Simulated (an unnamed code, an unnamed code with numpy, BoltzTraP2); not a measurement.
## AlGaP2: |S| of electrons against n = N_ionised, fitted and tested on a withheld row

System: AlGaP2, 1 Al, 1 Ga and 2 P in the cell, space group P-4m2. Cell as run: a = 3.859, b = 3.859, c = 5.452 Å, angles 90.0, 90.0, 90.0°, 4 atoms. From the study “What limits the mobility in AlGaP2”.

Method: DFT PBEsol, scalar-relativistic, plane waves, PAW (unnamed code). Settings shared by all rows: cutoff 420 eV. The relaxation-time mobilities include in-scattering, computed again from the inputs after a first pass without it. The continuum model cannot tell whether a carrier traps itself on a few atoms, as holes do in many halides and oxides. Two models stand side by side: the polaron model dresses the carrier and counts polar modes alone, while the relaxation-time model keeps the bare mass and adds acoustic and impurity scattering, so their mobilities need not agree. Hellwarth's formula also reads low where kT is well under the phonon energy, by about 3kT/2ħω. These are closed-form models on parabolic, isotropic bands, good for trends.

Parabolic valleys; elastic rates added, polar scattering with in-scattering (Rode's ladder).

The table, with one value held back:

```
n = N_ionised (cm⁻³)  |S| of electrons (μV/K)
            1.000e15                     1086
            1.000e16                      889
            1.000e17                      697
            1.000e18                      517
            1.000e19                        ?
            1.000e20                      172
```

Q: What |S| of electrons should the row at n = N_ionised = 1.000e19 cm⁻³ hold? Fit a suitable law to the other rows.

**Law.** For a non-degenerate semiconductor the Seebeck coefficient moves by (k/e) ln 10 = 198 μV/K for each decade of carriers, a straight line in log10 n. Only rows with |S| over 200 μV/K (a picked bound, near the onset of degeneracy) and past any maximum of |S| are used. In symbols, S = c0 + c1 log10 n, with |S| of electrons in μV/K.

**Fit.** Least squares on 4 rows: the means are 16.5 for log10 n and 797.25 for the value; the sums about the means are Sxx = 5 and Sxy = -949.5. So c1 = Sxy/Sxx = -189.9 and c0 = 797.25 − c1 × 16.5 = 3930.6.

| n = N_ionised (cm⁻³) | log10 n | computed | fit | computed − fit |
| --- | --- | --- | --- | --- |
| 1.000e15 | 15 | 1086 | 1082.1 | 3.9 |
| 1.000e16 | 16 | 889 | 892.2 | -3.2 |
| 1.000e17 | 17 | 697 | 702.3 | -5.3 |
| 1.000e18 | 18 | 517 | 512.4 | 4.6 |

The slope is -190 μV/K a decade, 96 % of the non-degenerate 198.

**Prediction.** At n = N_ionised = 1.000e19 cm⁻³, log10 n = 19, so the law predicts 322.5 μV/K. The computed value is 347 μV/K, 24.5 above the prediction (7.6 % of it). The row lies beyond the fitted rows, so this is an extrapolation. The miss is 5.7 times the rms residual of the fit, 4.3.

So the prediction fails: the law follows the fitted rows but not this one.

Wall times in the study that this comes from, which may hold more runs than are used here (PBEsol, AlGaP2, 4 atoms), all on 2 threads of Intel Xeon Platinum 8581C at 2.30GHz (Emerald Rapids), shared host:

| program | run | k-mesh | cutoff | dense mesh | runs | wall time |
| --- | --- | --- | --- | --- | --- | --- |
| unnamed code | SCF | 6×6×4 | 420 eV | – | 2 | 1.6 to 4.1 s each |
| unnamed code | cell relaxation | 8×8×6 | 420 eV | – | 3 | 5.5 to 14 s each |
| unnamed code | SCF | 8×8×6 | 420 eV | – | 1 | 2.5 s |
| unnamed code | SCF, dense-mesh levels and bands, from a saved state | 8×8×6 | 420 eV | 16×16×12 | 1 | 13 s |
| unnamed code | SCF and states at listed k-points, from a saved state | 8×8×6 | 420 eV | – | 3 | 3.8 to 9.9 s each |
| BoltzTraP2 | BoltzTraP2 interpolation and integration | – | – | 16×16×12 | 1 | 4.2 s |
| unnamed code | relaxation of atoms and states at listed k-points | 6×6×4 | 420 eV | – | 6 | 2.1 to 9.6 s each |
| unnamed code | relaxation of atoms | 6×6×4 | 420 eV | – | 1 | 8.4 s |
| unnamed code | DFPT phonons | 8×8×6 | 420 eV | – | 1 | 95 s |

[Launcher and loader lines and one remark on files are left out of these logs.]

[Logs are printed without paths, hosts, clocks, repeated set-up lines and the standing remarks that a program may print on its own settings, such as how far it seeks lower states.]

[Hosts, paths, dates, database ids (printed as entryN), source tags and the programs' standing remarks are cut or masked in the printed files.]
